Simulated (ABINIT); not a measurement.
# PbI2 (P-3m1): refractive index against wavelength

The refractive index of PbI2 (P-3m1) along x below the direct gap (2.29 eV on the mesh) is read from one computed spectrum, n = √(Re ε). x, y and z are the Cartesian axes of the input cell.

Cell: a, b, c = 4.555, 4.555, 6.977 Å (primitive vectors), 3 atoms.

Method: ABINIT 10.8.3, PBE, independent particles, k-mesh 9×9×5, Lorentzian half width 0.04 eV.

Launch of the response step: `optic optic.abi`. The run took 6.0 min, its band step included, on 4 threads of Intel(R) Xeon(R) Processor @ 2.70GHz, with other jobs on the host.

| wavelength (nm) | photon energy E (eV) | n |
| --- | --- | --- |
| 3000 | 0.413 | 2.7143 |
| 2000 | 0.620 | 2.7281 |
| 1550 | 0.800 | 2.7450 |
| 1310 | 0.946 | 2.7625 |
| 1064 | 1.165 | ? |
| 850 | 1.459 | 2.8552 |

In the single-oscillator model n² − 1 = E₀E_d/(E₀² − E²), so 1/(n² − 1) = E₀/E_d − E²/(E₀E_d) is linear in E².

Working, on the rows shown:

| x = E² (eV²) | y = 1/(n² − 1) |
| --- | --- |
| 0.170801 | 0.157049 |
| 0.384302 | 0.155219 |
| 0.639837 | 0.153022 |
| 0.895757 | 0.150798 |
| 2.12762 | 0.139818 |

Means: x̄ = 0.84366, ȳ = 0.15118. Σ(x − x̄)(y − ȳ) = -0.02079, Σ(x − x̄)² = 2.357. Slope = -0.02079 / 2.357 = -0.008821; intercept = ȳ − slope · x̄ = 0.15862. Turned back into n, the line misses the rows shown by at most 0.00061.

Question: Predict the last column of the withheld row from the fit.

Answer: At x = 1.3578 the line gives y = 0.14665, that is 2.7963. The run gave 2.7955, so the interpolation is off by 0.00078, 0.6 % of the range in the table.

Refitted with all rows, the slope is -0.008806 and the intercept 0.15862. These give E₀ = √(intercept/−slope) = 4.24 eV and E_d = E₀/intercept = 26.8 eV; E₀ is 1.9 times the direct gap. The electronic limit at long wavelengths, without lattice vibrations, is n = √(1 + 1/intercept) = 2.703. Excitons are left out and so are local fields. The values come from a sum over the points of one k-mesh and carry its error, which grows as the direct gap shrinks. Spin-orbit coupling is left out.
